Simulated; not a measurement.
# Calculated records

```xyz
5
Lattice="3.801 0.000 0.000 0.000 3.801 0.000 0.000 0.000 20.480" Properties=species:S:1:pos:R:3 subject="Polarisability and absorbance of two-dimensional MoI2O2 (model structure)" method="DFT, PBE, plane-wave PAW, default files, scalar-relativistic, independent-particle optical response without local fields (and 2 further levels or steps)" program="unnamed code" settings_of_one_run="response mesh 14×14×1, line width 0.1 eV, carrier damping 0.05 eV, cutoff 420 eV, Fermi-Dirac occupations, smearing width 0.1 eV, geometry relaxed" cost="3 runs, 2.1 min in all on 4 threads of Arm Neoverse V2, shared host (the runs of this entry)" notes="Values taken over the cell’s volume include its vacuum. The program’s warnings: near symmetry operations not taken, optics band completion and optics on partly filled bands. The Fermi-Dirac width of 0.1 eV acts as an electron temperature of 1200 K in the carriers’ term. The carriers’ damping of 0.05 eV is typed, not computed; it shapes the response at the lowest energies. The run has no spin polarisation; magnetic order or correlation, untested here, could change the spectrum. Spin-orbit coupling is left out although heavy atoms are present." gap_on_the_path="0 eV" strongest_absorbance_peak="1.31 eV" peak_absorbance="30.0 %"
I     0.000    0.000   12.979
I     0.000    0.000    7.501
Mo    0.000    0.000   10.240
O     1.900    0.000   10.240
O     0.000    1.901   10.240
```

[Logs are printed without paths, hosts, clocks, repeated set-up lines and the standing remarks that a program may print on its own settings, such as how far it seeks lower states.]

[Hosts, paths, dates, database ids (printed as entryN), source tags and the programs' standing remarks are cut or masked in the printed files.]
